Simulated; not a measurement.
**Preparing Cs2S (Pnma) as a host crystal**

Aim: the runs on the perfect crystal Cs2S (Pnma) that a defect calculation needs first.

Calculated with an electronic-structure code; plane-wave PAW DFT, LDA; single point of the host's primitive cell on a dense mesh, in the first sound run; inputs show where later runs differ.

**1. The starting structure**

It takes space group Pnma (No. 62, orthorhombic). The conventional cell has a = 8.243 Å, b = 5.186 Å, c = 10.108 Å, α = 90.00°, β = 90.00°, γ = 90.00°. Cs has 5 S at 3.39 to 3.86 Å and 2 Cs at 3.87 Å nearest. Cs has 4 S at 3.28 to 3.36 Å nearest. Nearest to S lie 9 Cs at 3.28 to 3.86 Å. Farther neighbours and most contacts between anions are not listed.

**2. Primitive cell on a dense mesh**

A dense mesh gives the host's converged energy, against which the supercell's sampling is tested.

dense/input.yaml

```yaml
crystal:
  lattice:
    - [8.2428210144, 0.0, 0.0]
    - [0.0, 5.1862888707, 0.0]
    - [0.0, 0.0, 10.1080324961]
  atoms:
    - { symbol: Cs, position: [0.4705477449, 0.75, 0.3248253579] }
    - { symbol: Cs, position: [0.5294522551, 0.25, 0.6751746421] }
    - { symbol: Cs, position: [0.9705477449, 0.75, 0.1751746421] }
    - { symbol: Cs, position: [0.0294522551, 0.25, 0.8248253579] }
    - { symbol: Cs, position: [0.3536154441, 0.75, 0.9276789096] }
    - { symbol: Cs, position: [0.6463845559, 0.25, 0.0723210904] }
    - { symbol: Cs, position: [0.8536154441, 0.75, 0.5723210904] }
    - { symbol: Cs, position: [0.1463845559, 0.25, 0.4276789096] }
    - { symbol: S, position: [0.2578892914, 0.75, 0.6123920437] }
    - { symbol: S, position: [0.7421107086, 0.25, 0.3876079563] }
    - { symbol: S, position: [0.7578892914, 0.75, 0.8876079563] }
    - { symbol: S, position: [0.2421107086, 0.25, 0.1123920437] }
basis:
  ecutwfc: 420
  xc_grid: 2
hamiltonian:
  xc: lda
kpoints:
  mp_grid: { grid: [4, 6, 3] }
scf:
  occupations: { method: fermi_dirac, width: 0.01 }
  max_iter: 80
```

Launch:

```bash
$ dft run input.yaml --threads 4 --pin off --max-ram 7536MiB --backend cpu --events-out ev --progress --plain --runs-dir out
```

Numbers of over 12 decimals in the logs are rounded to 6 here.

The program printed:

```text
Engine: dft, x86_64-unknown-linux-gnu
Pseudopotentials: kind: paw
Pseudopotential: Cs, paw, valence charge 9, recommended cutoff 420 eV (normal), Cs.paw
Pseudopotential: S, paw, valence charge 6, recommended cutoff 420 eV (normal), S.paw
Functional definition: SPW92
  exchange = slater_x
  correlation = pw_c
Crystal: 12 atoms, lattice volume = 432.115 Å³
Basis set: ecut = 420 eV, 8471 PW (Γ), exchange–correlation on 120×72×144 points (8 copies of the dense FFT grid, shifted against one another)
Bands: 60, of which v1, the nominal top of the filled ones, is band 48 counted from 1 (47 counted from 0)
Symmetry: 8 space group operations
Space group: Pnma (ITA 62), of the structure as read, at distance tolerance 7.6e-5 Å
k-points: 24 of 72
Non-local potential: Cs, projectors of the file, l = 0: 3, l = 1: 2, l = 2: 2, l = 3: 2
Non-local potential: S, projectors of the file, l = 0: 2, l = 1: 2, l = 2: 2
PAW form: soft (Blöchl's): semilocal exchange-correlation on the pseudo side does not see the compensation charge
PAW frozen core: Cs, regenerated for the run's functional, and the local potential with it (the file was generated under x = pbe(κ = 0.804, μ = 0.219515), c = pbe(β = 0.066725))
PAW frozen core: S, regenerated for the run's functional, and the local potential with it (the file was generated under x = pbe(κ = 0.804, μ = 0.219515), c = pbe(β = 0.066725))
PAW one-centre angular grid: Cs, 194 points (default); XC on 64 Gauss nodes
PAW one-centre angular grid: S, 110 points (default); XC on 64 Gauss nodes
Initial density: superposition of atomic densities (neutral atoms: chi_scale 0, normalization atom), corrected by the library's trained network
Initial wavefunctions: pseudopotential atomic-orbital guess
Functional: x = slater, c = lda
SCF iter   1: F=—  HF=-47530.682561 eV  |F-HF|=—  |Δ(HF+E_count)|=         —  Δρ=4.75e-3  dr2=1.65e-1  ethr=1.77e-3  ⟨swp⟩=13.4  Hψ=8774  notcnv=0  defer=2
preconditioner: auto → Resta (q_TF=auto, 2.123 Å⁻¹)  ε∞=3.7  [insulator: Δε(μ)=2.165 eV  Ē_g=9.754 eV  σ=0.010 eV  W_gap=1.00  n_scr=72 (ndim 8)  ℏωp=16.0 eV  f_vac=0.000  D(μ)=0.00/eV (n_scr^D=0)  ε∞_Penn≈3.7]
SCF iter   2: F=—  HF=-47530.642907 eV  |F-HF|=—  |Δ(HF+E_count)|=   3.97e-2  Δρ=2.26e-3  dr2=1.88e-2  ethr=1.72e-4  ⟨swp⟩=2.6  Hψ=2891  notcnv=0  defer=121
SCF iter   3: F=—  HF=-47530.638780 eV  |F-HF|=—  |Δ(HF+E_count)|=   4.13e-3  Δρ=7.78e-4  dr2=3.07e-3  ethr=1.96e-5  ⟨swp⟩=2.0  Hψ=2248  notcnv=0  defer=61
automatic band count: iteration 3 solves 57 bands in place of 60: the levels show a gap, and the empty bands left out lie too high to hold charge; the band table lists the bands solved (type scf.n_extra_bands for more)
SCF iter   4: F=—  HF=-47530.638326 eV  |F-HF|=—  |Δ(HF+E_count)|=   4.55e-4  Δρ=1.07e-4  dr2=6.30e-5  ethr=3.20e-6  ⟨swp⟩=2.0  Hψ=1612  notcnv=0  defer=61
SCF iter   5: F=—  HF=-47530.638409 eV  |F-HF|=—  |Δ(HF+E_count)|=   8.35e-5  Δρ=2.15e-5  dr2=2.35e-6  ethr=6.56e-8  ⟨swp⟩=2.6  Hψ=2466  notcnv=0  defer=61
SCF iter   6: F=-47530.638411 eV  HF=-47530.638411 eV  |F-HF|=1.01e-8  |Δ(HF+E_count)|=   1.48e-6  Δρ=2.96e-6  dr2=5.30e-8  ethr=4.50e-10  ⟨swp⟩=2.1  Hψ=2619  notcnv=0
SCF 1 converged in 6 iterations: F = -47530.638411 eV  dr2 = 5.30e-8
  greatest PAW one-centre occupation: 0.929 electrons in one spin orbital (limit 2), on the Cs atom at site 5 (counted from 0), in its partial waves of l = 0
SCF converged after 6 iterations
Free energy (F): -47530.638411 eV
Harris-Foulkes:  -47530.638411 eV  (|F-HF|=1.01e-8)
Internal energy: -47530.638411 eV  (E = F + TS)
E sigma→0 (E₀):  -47530.638411 eV
Fermi energy:    6.880783 eV
--- Per-component energies (eV) ---
  E_band       = -271.253269
  E_kinetic    = 1580.868901
  E_local      = -1995.109741  (includes V_loc(G=0)·N_el)
  E_nonlocal   = 378.766440
  E_hartree    = 674.611526
  E_xc         = -1777.850651
  E_vxc        = -1377.541671  (∫ρ·V_xc dr)
  E_paw        = -41498.618027  (= ΣΔE_a)
  E_vpaw       = -207.462288  (= ΣTr[D̂ρ^β])
  E_aug_tail   = -0.000004  (compensation charges beyond the density's cutoff)
  E_ewald      = -4896.084094
  E_core_change = 2.777240  (= ΣΔE_core)
  E_smearing   = -0.000000  (= −TS)
  E_closure    = 0.000000  (closes the sum)
  Σ components = -47530.638411   (vs F -47530.638411, Δ=0.00e0)
```

Elapsed: 5.1 s, on 4 threads of Intel Xeon Platinum 8488C (Sapphire Rapids), shared host; peak memory 1.3 GiB; 19 s of CPU time.

The column dr2 measures how far the density is from self-consistency, as an energy; F and HF (Harris–Foulkes) agree once it is small.

**3. Self-consistent run**

This step: plane-wave PAW DFT, LDA; single point of the defect-free supercell, a test of its k-points.

System of this step: Cs2S (Pnma). The structure is orthorhombic, space group Pnma (No. 62). The conventional cell has a = 8.243 Å, b = 5.186 Å, c = 10.108 Å, α = 90.00°, β = 90.00°, γ = 90.00°. Nearest to Cs lie 5 S at 3.39 to 3.86 Å and 2 Cs at 3.87 Å. Cs has 4 S at 3.28 to 3.36 Å nearest. S has 9 Cs at 3.28 to 3.86 Å nearest. Farther neighbours and most contacts between anions are not listed.

pristine.sampling/input.yaml

```yaml
crystal:
  lattice:
    - [8.2428210144, 5.1862888707, 0.0]
    - [-8.2428210144, 5.1862888707, 0.0]
    - [0.0, 0.0, 10.1080324961]
  atoms:
    - { symbol: Cs, position: [0.1102738724, 0.6397261276, 0.3248253579] }
    - { symbol: Cs, position: [0.6102738724, 0.1397261276, 0.3248253579] }
    - { symbol: Cs, position: [0.3897261276, 0.8602738724, 0.6751746421] }
    - { symbol: Cs, position: [0.8897261276, 0.3602738724, 0.6751746421] }
    - { symbol: Cs, position: [0.3602738724, 0.3897261276, 0.1751746421] }
    - { symbol: Cs, position: [0.8602738724, 0.8897261276, 0.1751746421] }
    - { symbol: Cs, position: [0.1397261276, 0.1102738724, 0.8248253579] }
    - { symbol: Cs, position: [0.6397261276, 0.6102738724, 0.8248253579] }
    - { symbol: Cs, position: [0.051807722, 0.698192278, 0.9276789096] }
    - { symbol: Cs, position: [0.551807722, 0.198192278, 0.9276789096] }
    - { symbol: Cs, position: [0.448192278, 0.801807722, 0.0723210904] }
    - { symbol: Cs, position: [0.948192278, 0.301807722, 0.0723210904] }
    - { symbol: Cs, position: [0.301807722, 0.448192278, 0.5723210904] }
    - { symbol: Cs, position: [0.801807722, 0.948192278, 0.5723210904] }
    - { symbol: Cs, position: [0.198192278, 0.051807722, 0.4276789096] }
    - { symbol: Cs, position: [0.698192278, 0.551807722, 0.4276789096] }
    - { symbol: S, position: [0.0039446457, 0.7460553543, 0.6123920437] }
    - { symbol: S, position: [0.5039446457, 0.2460553543, 0.6123920437] }
    - { symbol: S, position: [0.4960553543, 0.7539446457, 0.3876079563] }
    - { symbol: S, position: [0.9960553543, 0.2539446457, 0.3876079563] }
    - { symbol: S, position: [0.2539446457, 0.4960553543, 0.8876079563] }
    - { symbol: S, position: [0.7539446457, 0.9960553543, 0.8876079563] }
    - { symbol: S, position: [0.2460553543, 0.0039446457, 0.1123920437] }
    - { symbol: S, position: [0.7460553543, 0.5039446457, 0.1123920437] }
basis:
  ecutwfc: 420
  xc_grid: 2
hamiltonian:
  xc: lda
kpoints:
  mp_grid: { grid: [1, 1, 1] }
scf:
  occupations: { method: fermi_dirac, width: 0.01 }
  max_iter: 80
```

The program printed:

```text
[...]
Crystal: 24 atoms, lattice volume = 864.230 Å³
Basis set: ecut = 420 eV, 16951 PW (Γ), exchange–correlation on 144×144×144 points (8 copies of the dense FFT grid, shifted against one another)
Bands: 120, of which v1, the nominal top of the filled ones, is band 96 counted from 1 (95 counted from 0)
Symmetry: 16 space group operations
[...]
k-points: 1
[...]
SCF iter   1: F=—  HF=-95060.492800 eV  |F-HF|=—  |Δ(HF+E_count)|=         —  Δρ=3.97e-3  dr2=1.67e-1  ethr=1.77e-3  ⟨swp⟩=13.0  Hψ=707  notcnv=0
[...]
SCF iter   6: F=-95060.445146 eV  HF=-95060.445146 eV  |F-HF|=1.19e-8  |Δ(HF+E_count)|=   1.31e-6  Δρ=2.50e-6  dr2=9.25e-8  ethr=4.50e-10  ⟨swp⟩=3.0  Hψ=235  notcnv=0
SCF 1 converged in 6 iterations: F = -95060.445146 eV  dr2 = 9.25e-8
[...]
SCF converged after 6 iterations
Free energy (F): -95060.445146 eV
[...]
Internal energy: -95060.445146 eV  (E = F + TS)
E sigma→0 (E₀):  -95060.445146 eV
Fermi energy:    6.873039 eV
[...]
```

The job ended after 1.3 s (4 threads; peak memory 0.72 GiB).

This step gave:

```yaml
energy_over_dense_mesh: 0.03465 eV/atom
```

**4. Defect free supercell relaxed from its symmetric sites**

This cell, the one that will hold the defects, is built from the relaxed host. Its coarser k-points can move the atoms a little, so it is relaxed from the symmetric sites, as the reference for the test of stability.

This step: plane-wave PAW DFT, LDA; relaxation of the defect-free supercell from its symmetric sites.

pristine.symmetric/input.yaml, as its differences from pristine.sampling/input.yaml of step 3:

```diff
@@ -40 +40,12 @@
   max_iter: 80
+output:
+  forces: true
+relax:
+  f_tol: 0.01
+  max_steps: 60
+  escape_saddle: false
+checkpoint:
+  write: "../pristine.symmetric.run"
+  compress: false
+  write_wavefunctions: false
+  write_every: 100000
```

The program printed:

```text
[... repeated set-up lines and file paths are left out, and long positions are rounded to six places ...]
[...]
Crystal: 24 atoms, lattice volume = 864.230 Å³
Basis set: ecut = 420 eV, 16951 PW (Γ), exchange–correlation on 144×144×144 points (8 copies of the dense FFT grid, shifted against one another)
Bands: 120, of which v1, the nominal top of the filled ones, is band 96 counted from 1 (95 counted from 0)
Symmetry: 16 space group operations
[...]
k-points: 1
[...]
SCF iter   1: F=—  HF=-95060.492800 eV  |F-HF|=—  |Δ(HF+E_count)|=         —  Δρ=3.97e-3  dr2=1.67e-1  ethr=1.77e-3  ⟨swp⟩=13.0  Hψ=707  notcnv=0
[...]
SCF iter   6: F=-95060.445146 eV  HF=-95060.445146 eV  |F-HF|=1.29e-8  |Δ(HF+E_count)|=   1.31e-6  Δρ=2.45e-6  dr2=8.90e-8  ethr=1.29e-9  ⟨swp⟩=2.0  Hψ=416  notcnv=0
SCF 1 converged in 6 iterations: F = -95060.445146 eV  dr2 = 8.90e-8
[...]
relax step   1: F+E_penalty+E_count = -95060.44514606 eV  Δ(F+E_penalty+E_count) = +0.000e0 eV  max|allowed force component| = 8.613e-2 eV/Å  Δτ_max = 0.0000 Å  (6 SCF iters, dr2 threshold 2.50e-6 eV, accepted)
[... the SCF cycles and remarks between the steps are left out from here to the last step ...]
relax step   2: F+E_penalty+E_count = -95060.48522267 eV  Δ(F+E_penalty+E_count) = -4.008e-2 eV  max|allowed force component| = 5.350e-2 eV/Å  Δτ_max = 0.0451 Å  (6 SCF iters, dr2 threshold 4.64e-7 eV, accepted)
relax step   3: F+E_penalty+E_count = -95060.50071555 eV  Δ(F+E_penalty+E_count) = -1.549e-2 eV  max|allowed force component| = 3.342e-2 eV/Å  Δτ_max = 0.0517 Å  (6 SCF iters, dr2 threshold 1.79e-7 eV, accepted)
relax step   4: F+E_penalty+E_count = -95060.50396123 eV  Δ(F+E_penalty+E_count) = -3.246e-3 eV  max|allowed force component| = 3.339e-2 eV/Å  Δτ_max = 0.0620 Å  (6 SCF iters, dr2 threshold 4.31e-7 eV, accepted)
relax step   5: F+E_penalty+E_count = -95060.50822679 eV  Δ(F+E_penalty+E_count) = -4.266e-3 eV  max|allowed force component| = 4.653e-3 eV/Å  Δτ_max = 0.0224 Å  (5 SCF iters, dr2 threshold 4.35e-7 eV, accepted)
iter 1 solved again at ethr=1.07e-10 eV; its pass at ethr=3.10e-3 eV (dr2=2.06e-7 eV) is discarded
[...]
SCF iter   2: F=-95060.508227 eV  HF=-95060.508227 eV  |F-HF|=7.00e-9  |Δ(HF+E_count)|=   2.18e-9  Δρ=2.20e-6  dr2=7.00e-8  ethr=5.21e-11  ⟨swp⟩=3.0  Hψ=344  notcnv=0
SCF 6 converged in 2 iterations: F = -95060.508227 eV  dr2 = 7.00e-8
relax step   6: F+E_penalty+E_count = -95060.50822683 eV  Δ(F+E_penalty+E_count) = -4.092e-8 eV  max|allowed force component| = 4.650e-3 eV/Å  Δτ_max = 0.0000 Å  (2 SCF iters, accepted)
SCF converged after 2 iterations
Free energy (F): -95060.508227 eV
[...]
Internal energy: -95060.508227 eV  (E = F + TS)
E sigma→0 (E₀):  -95060.508227 eV
Fermi energy:    6.867599 eV
[...]
--- Forces (eV/Å), atoms counted from 1 ---
  atom   1  Cs    -0.00220607     0.00000000    -0.00118862
  atom   2  Cs    -0.00220607     0.00000000    -0.00118862
  atom   3  Cs     0.00220607     0.00000000     0.00118862
  atom   4  Cs     0.00220607     0.00000000     0.00118862
  atom   5  Cs    -0.00220607     0.00000000     0.00118862
  atom   6  Cs    -0.00220607     0.00000000     0.00118862
  atom   7  Cs     0.00220607    -0.00000000    -0.00118862
  atom   8  Cs     0.00220607    -0.00000000    -0.00118862
  atom   9  Cs    -0.00180901     0.00000000    -0.00165182
  atom  10  Cs    -0.00180901     0.00000000    -0.00165182
  atom  11  Cs     0.00180901    -0.00000000     0.00165182
  atom  12  Cs     0.00180901     0.00000000     0.00165182
  atom  13  Cs    -0.00180901    -0.00000000     0.00165182
  atom  14  Cs    -0.00180901    -0.00000000     0.00165182
  atom  15  Cs     0.00180901     0.00000000    -0.00165182
  atom  16  Cs     0.00180901     0.00000000    -0.00165182
  atom  17  S      0.00465043     0.00000000    -0.00107606
  atom  18  S      0.00465043     0.00000000    -0.00107606
  atom  19  S     -0.00465043     0.00000000     0.00107606
  atom  20  S     -0.00465043     0.00000000     0.00107606
  atom  21  S      0.00465043    -0.00000000     0.00107606
  atom  22  S      0.00465043     0.00000000     0.00107606
  atom  23  S     -0.00465043     0.00000000    -0.00107606
  atom  24  S     -0.00465043     0.00000000    -0.00107606
  max |Σ_I F_I| component: 1.73e-18 eV/Å
--- Relaxed structure (6 steps of the walk, 6 accepted, 0 SCFs on fresh bases) ---
  F+E_penalty+E_count = -95060.50822683 eV   max|allowed force component| = 4.650e-3 eV/Å
  atoms:
    - { symbol: Cs, position: [0.117440, 0.632560, 0.322215] }
    - { symbol: Cs, position: [0.617440, 0.132560, 0.322215] }
    - { symbol: Cs, position: [0.382560, 0.867440, 0.677785] }
    - { symbol: Cs, position: [0.882560, 0.367440, 0.677785] }
    - { symbol: Cs, position: [0.367440, 0.382560, 0.177785] }
    - { symbol: Cs, position: [0.867440, 0.882560, 0.177785] }
    - { symbol: Cs, position: [0.132560, 0.117440, 0.822215] }
    - { symbol: Cs, position: [0.632560, 0.617440, 0.822215] }
    - { symbol: Cs, position: [0.051699, 0.698301, 0.921882] }
    - { symbol: Cs, position: [0.551699, 0.198301, 0.921882] }
    - { symbol: Cs, position: [0.448301, 0.801699, 0.078118] }
    - { symbol: Cs, position: [0.948301, 0.301699, 0.078118] }
    - { symbol: Cs, position: [0.301699, 0.448301, 0.578118] }
    - { symbol: Cs, position: [0.801699, 0.948301, 0.578118] }
    - { symbol: Cs, position: [0.198301, 0.051699, 0.421882] }
    - { symbol: Cs, position: [0.698301, 0.551699, 0.421882] }
    - { symbol: S, position: [0.002761, 0.747239, 0.604710] }
    - { symbol: S, position: [0.502761, 0.247239, 0.604710] }
    - { symbol: S, position: [0.497239, 0.752761, 0.395290] }
    - { symbol: S, position: [0.997239, 0.252761, 0.395290] }
    - { symbol: S, position: [0.252761, 0.497239, 0.895290] }
    - { symbol: S, position: [0.752761, 0.997239, 0.895290] }
    - { symbol: S, position: [0.247239, 0.002761, 0.104710] }
    - { symbol: S, position: [0.747239, 0.502761, 0.104710] }
```

Elapsed: 6.7 s, on 4 threads; peak memory 0.74 GiB; 23 s of CPU time.

Step by step:

```
step  energy less that of the first step (eV)  largest force component (eV/Å)
   1                                   0.0000                          0.0861
   2                                  -0.0401                          0.0535
   3                                  -0.0556                          0.0334
   4                                  -0.0588                          0.0334
   5                                  -0.0631                          0.0047
   6                                  -0.0631                          0.0046
```

Forces are held to the 16 operations that the run works with; a distortion that breaks them can't arise in this run.

The atoms that moved most (Å):

```
atom      dx     dy      dz  length
 Cs8  -0.118  0.000  -0.026   0.121
 Cs6   0.118  0.000   0.026   0.121
 Cs4  -0.118  0.000   0.026   0.121
 Cs7  -0.118  0.000  -0.026   0.121
 Cs1   0.118  0.000  -0.026   0.121
 Cs2   0.118  0.000  -0.026   0.121
 Cs3  -0.118  0.000   0.026   0.121
 Cs5   0.118  0.000   0.026   0.121
```

The relaxed structure:

```
Cs S
1.0
     8.24282    5.18629    0.00000
    -8.24282    5.18629    0.00000
     0.00000    0.00000   10.10803
Cs S
16 8
Direct
  0.11744 0.63256 0.32222
  0.61744 0.13256 0.32222
  0.38256 0.86744 0.67778
  0.88256 0.36744 0.67778
  0.36744 0.38256 0.17778
  0.86744 0.88256 0.17778
  0.13256 0.11744 0.82222
  0.63256 0.61744 0.82222
  0.05170 0.69830 0.92188
  0.55170 0.19830 0.92188
  0.44830 0.80170 0.07812
  0.94830 0.30170 0.07812
  0.30170 0.44830 0.57812
  0.80170 0.94830 0.57812
  0.19830 0.05170 0.42188
  0.69830 0.55170 0.42188
  0.00276 0.74724 0.60471
  0.50276 0.24724 0.60471
  0.49724 0.75276 0.39529
  0.99724 0.25276 0.39529
  0.25276 0.49724 0.89529
  0.75276 0.99724 0.89529
  0.24724 0.00276 0.10471
  0.74724 0.50276 0.10471
```

The relaxation ends 2.6 meV an atom lower, with a largest force component of 0.0046 eV/Å.

(Part 1 of 2 ends here.)

[Logs are printed without paths, hosts, clocks, repeated set-up lines and the standing remarks that a program may print on its own settings, such as how far it seeks lower states.]

[Hosts, paths, dates, database ids (printed as entryN), source tags and the programs' standing remarks are cut or masked in the printed files.]

[Runs of the host that timed out are not shown.]

[For some hosts the program warned that the k-mesh of the response run may be too coarse for force constants and the static dielectric constant; such warnings are not always shown.]

[The program warned that the k-mesh of a response run behind this text may be too coarse: force constants, and the static dielectric constant and all else formed from them, are not shown converged.]
